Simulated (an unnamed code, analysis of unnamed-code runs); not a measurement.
# V_S (site 2) in SrAl2S4 (Cccm): charge-transition levels

Wanted: the transition levels of a vacancy in SrAl2S4 (Cccm), from a cell of 56 host atoms with 1 S taken out.

Program: the unnamed code. Level of theory: place-levels on PBEsol runs: charge-transition levels and formation energies with image-charge correction and potential alignment at the atomic sites. Results are calculated unless marked as measured.

### 1. The starting structure

The cell holds 55 atoms: 8 Sr, 16 Al and 31 S. Its edges and angles: a = 14.695 Å, b = 11.978 Å, c = 11.937 Å, α = 75.8°, β = 52.2°, γ = 52.0°. It derives from SrAl2S4 (space group Cccm). Nearest the centre at fractional (0.417, 0.417, 0.833): Al12 at 2.27 Å, Al14 at 2.27 Å, Sr6 at 3.11 Å, Sr8 at 3.11 Å, S48 at 3.44 Å, S52 at 3.45 Å, S49 at 3.45 Å, S30 at 3.75 Å.

Screening for the image-charge correction: ε∞ = (5.15, 4.65, 4.64), ε0 = (9.32, 8.46, 7.92), from a response run on this crystal (DFPT, PBEsol) at that run's own cell.

The cell's shortest repeat is 11.8 Å.

### 2. What was run first

A transition level is the Fermi level at which two charge states cost the same, so each charge needs its own total energy, at its own relaxed structure.

Random displacements of about 0.08 Å break the site symmetry at the start, so that the relaxation can reach a distorted minimum if there is one. Forces are taken at the zone centre alone. The cell holds 1 electron fewer than the neutral one, with a uniform background that keeps it neutral on the whole. The electron count is odd, so at least one spin is unpaired; this run locks the moment at 1 μB.

The sampling was tested on the host first: at the k-points planned (1x1x1 Gamma-centred) its energy lies 0.005 eV an atom from the dense-mesh value, under the bound of 0.02 eV set for this test; that bounds the host's error, not the defect's.

One of the inputs; charge, spin and start change from state to state.

The input, qp1_M1.relax_smeared/input.yaml:

```yaml
crystal:
  lattice:
    - [0.0, 10.36681709, 10.41477452]
    - [5.91708563, 0.0, 10.41477452]
    - [5.91708563, 10.36681709, 0.0]
  atoms:
    - { symbol: Sr, position: [0.375, 0.875, 0.125] }
    - { symbol: Sr, position: [0.375, 0.875, 0.625] }
    - { symbol: Sr, position: [0.875, 0.375, 0.125] }
[... 3 atom lines left out ...]
    - { symbol: Sr, position: [0.625, 0.125, 0.375] }
    - { symbol: Sr, position: [0.625, 0.125, 0.875] }
    - { symbol: Al, position: [0.11860939, 0.88139061, 0.11981368] }
    - { symbol: Al, position: [0.11860939, 0.88139061, 0.61981368] }
[... 2 atom lines left out ...]
    - { symbol: Al, position: [0.38139061, 0.61860939, 0.38018632] }
[... 1 atom line left out ...]
    - { symbol: Al, position: [0.88139061, 0.11860939, 0.38018632] }
    - { symbol: Al, position: [0.88139061, 0.11860939, 0.88018632] }
[... 2 atom lines left out ...]
    - { symbol: Al, position: [0.86981368, 0.63018632, 0.36860939] }
[... 2 atom lines left out ...]
    - { symbol: Al, position: [0.13018632, 0.36981368, 0.63139061] }
[... 3 atom lines left out ...]
    - { symbol: S, position: [0.32363615, 0.67636385, 0.59106717] }
    - { symbol: S, position: [0.82363615, 0.17636385, 0.09106717] }
[... 1 atom line left out ...]
    - { symbol: S, position: [0.17636385, 0.82363615, 0.40893283] }
[... 1 atom line left out ...]
    - { symbol: S, position: [0.67636385, 0.32363615, 0.40893283] }
    - { symbol: S, position: [0.67636385, 0.32363615, 0.90893283] }
    - { symbol: S, position: [0.34106717, 0.15893283, 0.07363615] }
    - { symbol: S, position: [0.34106717, 0.15893283, 0.57363615] }
[... 4 atom lines left out ...]
    - { symbol: S, position: [0.65893283, 0.84106717, 0.42636385] }
[... 9 atom lines left out ...]
    - { symbol: S, position: [0.08256904, 0.58256904, 0.16743096] }
    - { symbol: S, position: [0.08256904, 0.58256904, 0.66743096] }
[... 2 atom lines left out ...]
    - { symbol: S, position: [0.41743096, 0.41743096, 0.33256904] }
[... 2 atom lines left out ...]
    - { symbol: S, position: [0.91743096, 0.91743096, 0.83256904] }
  supercell: [1, 1, 1]
  defects: [{ vacancy: 53 }]
total_charge: 1
basis:
  ecutwfc: 700
  xc_grid: 2
hamiltonian:
  xc: pbesol
kpoints:
  mp_grid: { grid: [1, 1, 1] }
magnetization:
  spin_polarized: true
  initial_magnetization: 1
  spin_locking: { lock_magnetization: hard }
scf:
  occupations: { method: fermi_dirac, width: 0.01 }
  max_iter: 100
output:
  forces: true
  charged_corrections: { epsilon: [5.15, 4.65, 4.64], static_epsilon: [9.32, 8.46, 7.92] }
relax:
  f_tol: 0.01
  max_steps: 80
  random_displacement: { amplitude: 0.08, seed: 7 }
checkpoint:
  write: "../qp1_M1.relax_smeared.run"
  compress: false
  write_wavefunctions: true
  write_every: 100000
```

The run is started by

```
$ dft run input.yaml --threads 4 --pin off --max-ram 7536MiB --backend cpu --events-out ev --progress --plain --runs-dir out
```

The run of this state that the levels use, under PBEsol:

The input, qp1_M1.point/input.yaml:

```yaml
crystal:
  checkpoint: "../qp1_M1.relax_smeared.run"
  host: checkpoint
total_charge: 1
basis:
  ecutwfc: 700
  xc_grid: 2
hamiltonian:
  xc: pbesol
kpoints:
  mp_grid: { grid: [1, 1, 1] }
magnetization:
  spin_polarized: true
  initial_magnetization: 1
  spin_locking: { lock_magnetization: hard }
scf:
  occupations: { method: fermi_dirac, width: 0.01 }
  max_iter: 100
output:
  forces: true
  eigenvalues: true
  charged_corrections:
    epsilon: [5.15, 4.65, 4.64]
    static_epsilon: [9.32, 8.46, 7.92]
    defect_position: [0.417431, 0.417431, 0.832569]
  eigenstates: { localisation: true }
  populations: true
  efg: {}
  band_densities: [{ bands: [v1, v1] }, { bands: [c1, c1] }]
  write_density: true
  write_potential: true
  volumetric_format: npy
checkpoint:
  read: "../qp1_M1.relax_smeared.run"
  write: "../qp1_M1.point.run"
  compress: false
  write_wavefunctions: false
  write_every: 100000
```

Relaxations under PBEsol at the zone centre alone; times on 4 threads of AMD EPYC 9R45, shared host:

```tsv
charge	moment (μB)	occupations	outcome	steps	largest displacement against the far atoms (Å)	time
+1	1	fermi-dirac	converged	6	0.16	50 s
0	0	fermi-dirac	converged	7	0.18	24 s
```

Single points under PBEsol at the zone centre alone; times on 4 threads of AMD EPYC 9R45, shared host:

```tsv
charge	moment (μB)	occupations	outcome	time
+1	1	fermi-dirac	converged	11 s
0	0	fermi-dirac	converged	4.4 s
```

Distances (Å) from the ideal centre to the nearest atoms after relaxation with PBEsol:

```tsv
charge	moment (μB)	1.	2.	3.	4.	5.	6.
0	0	Al 2.10	Al 2.11	Sr 3.17	Sr 3.19	S 3.41	S 3.42
+1	1	Al 2.38	Al 2.39	Sr 3.24	Sr 3.26	S 3.41	S 3.42
```

### 3. place-levels, PBEsol

A charged cell interacts with its images and the background, and its potential has another zero than the host's. place-levels removes the first by a point-charge model, screened by the static dielectric constant since the ions have relaxed around the charge, and the second by comparing potentials at atoms far from the defect.

The host is a run of the defect-free crystal in the same cutoffs, grids and k-points, so that basis and sampling errors cancel in part in the differences. Its band edges come from a run of the primitive cell that searches the zone for them. The host is run in a cell of 28 atoms on a matching mesh.

The input, levels.point.yaml:

```yaml
host:
  run: host.point.run
  levels_from: { run: edges.point.run }
states: [qp1_M1.point.run, q0.point.run]
geometry_from:
  qp1_M1.point.run: qp1_M1.relax_smeared.run
  q0.point.run: q0.relax_smeared.run
  host.point.run: host.relax.run
epsilon: [5.15, 4.65, 4.64]
static_epsilon: [9.32, 8.46, 7.92]
vertical:
  - { from: qp1_M1.point.run, to: qp1_M1.point_neutral.run }
```

The run is started by

```
$ dft place-levels levels.point.yaml -- --threads 4 --pin off --max-ram 7536MiB
```

Numbers of over 12 decimals in the logs are rounded to 6 here.

The log of the run:

```text
(+1/0) 1.002 eV above the valence edge, 2.798 eV under the conduction edge
vertical +1 to 0: no energy, since no alignment is typed
  the change from vertical[0].from (qp1_M1.point.run) to vertical[0].to (qp1_M1.point_neutral.run): by its potential at epsilon [5.15, 4.65, 4.64] it stands at 0.471 0.473 0.773, with an rms radius of about 2.1 Å (1.3 1.3 1.0 Å across the planes of the cell's [...]
  edges by pbesol of host.levels_from (edges.point.run), its mesh sampled to repeats of 31.24 Å (the valence edge +0.035 eV and the conduction edge -0.022 eV from those of the host's own run), gap 3.800 eV; the host is sampled to repeats of 11.83 Å
  the defect's cells are sampled to repeats of 11.83 Å, like sampling
  charge +1: -63846.6405 eV with its correction of +0.052 eV, at epsilon [9.32, 8.46, 7.92], aligned at sites: -0.1712 eV, mean over 20 atomic sites at or beyond 5.92 Å from the defect at [0.4174, 0.4174, 0.8326], with -0.002051 for the charge's moments and [...]
  charge 0: +0.000 eV for its dipole among its images, +0.000 omitted
  of states[0] (qp1_M1.point.run): its only k-point is the zone centre, where a defect's energies can be off by tenths of an eV or more: see "From the zone centre to a mesh" in the quickstart; [...]
  of states[1] (q0.point.run): its only k-point is the zone centre, where a defect's energies can be off by tenths of an eV or more: see "From the zone centre to a mesh" in the quickstart; [...]
  of vertical[0].from (qp1_M1.point.run): its only k-point is the zone centre, where a defect's energies can be off by tenths of an eV or more: see "From the zone centre to a mesh" in the quickstart; [...]
  of vertical[0].to (qp1_M1.point_neutral.run): its only k-point is the zone centre, where a defect's energies can be off by tenths of an eV or more: see "From the zone centre to a mesh" in the quickstart; [...]
```

Run time: 0.13 s. Hardware: 4 threads of AMD EPYC 9R45, shared host.

Levels between the charges placed, in eV above the valence top:

```tsv
	gap (eV)	(+1/0)
PBEsol	3.80	1.00
```

Corrections by state:

```tsv
charge	moment (μB)	image terms and alignment (eV)	band filling (eV)	ε used	over the lowest of its charge, as the program ranks them, band filling apart (eV)
+1	1.0	0.052	-	principal values (7.92, 8.46, 9.32)	0.000
0	0.0	0.000	-	-	0.000
```

The charged structures listed were also run neutral, and place-levels reads from each pair, by the potential or the spins, how wide the charge is by which they differ; that can be the carrier of either run.

```tsv
charge	rms radius (Å)	spread where it is widest against the cell (Å)	wide from (Å)	reading
+1	2.1	1.26	1.60	narrow
```

The neutral runs of these pairs need not share the spin of the lowest neutral state, and very wide values only mean spread over the cell.

From the program's caveats on the states, each cut to its opening words:

- charge +1 (1 μB), 0: its only k-point is the zone centre, where a defect's energies can be off by tenths of an eV or more
- charge +1 (1 μB): its displacements don't fall off away from the defect: farther atoms stand 0.029 Å off the host's places
- charge +1 (1 μB): flagged: stability check not made
- charge 0: its displacements don't fall off away from the defect: farther atoms stand 0.017 Å off the host's places

### 4. Summary of results

```yaml
gap_of_the_host: 3.80 eV (PBEsol)
level_plus_1_over_0: 1.00 eV above the valence top
lowest_of_the_charges_placed_just_above_the_valence_top_0p02_ev: +1
lowest_of_the_charges_placed_just_below_the_conduction_bottom_0p02_ev: 0
```

What this shows: Of the charges placed (0 and +1), the lowest changes at 1.00 eV (+1/0) above the valence top, in a gap of 3.80 eV. Charges above +1 and below 0 were not placed, so these runs say nothing of levels that involve them. States placed: +1 at 1 μB; 0 at 0 μB. Other spin states or structures, where not listed, weren't placed. What this leaves open: sampling at the zone centre alone can move energies of charged and open-shell states by tenths of an eV or more in cells of this size; PBEsol makes the gap too small and tends to spread out bound carriers.

[Logs are printed without paths, hosts, clocks, repeated set-up lines and the standing remarks that a program may print on its own settings, such as how far it seeks lower states.]

[Hosts, paths, dates, database ids (printed as entryN), source tags and the programs' standing remarks are cut or masked in the printed files.]

[Where a table of states has a column of steps, it counts the stored structures, which are thinned; the runs took as many ionic steps or more.]

[A defect's name tells the site on which it was built; relaxed atoms can leave that site.]

[For some hosts the program warned that the k-mesh of the response run may be too coarse for force constants and the static dielectric constant; such warnings are not shown here.]
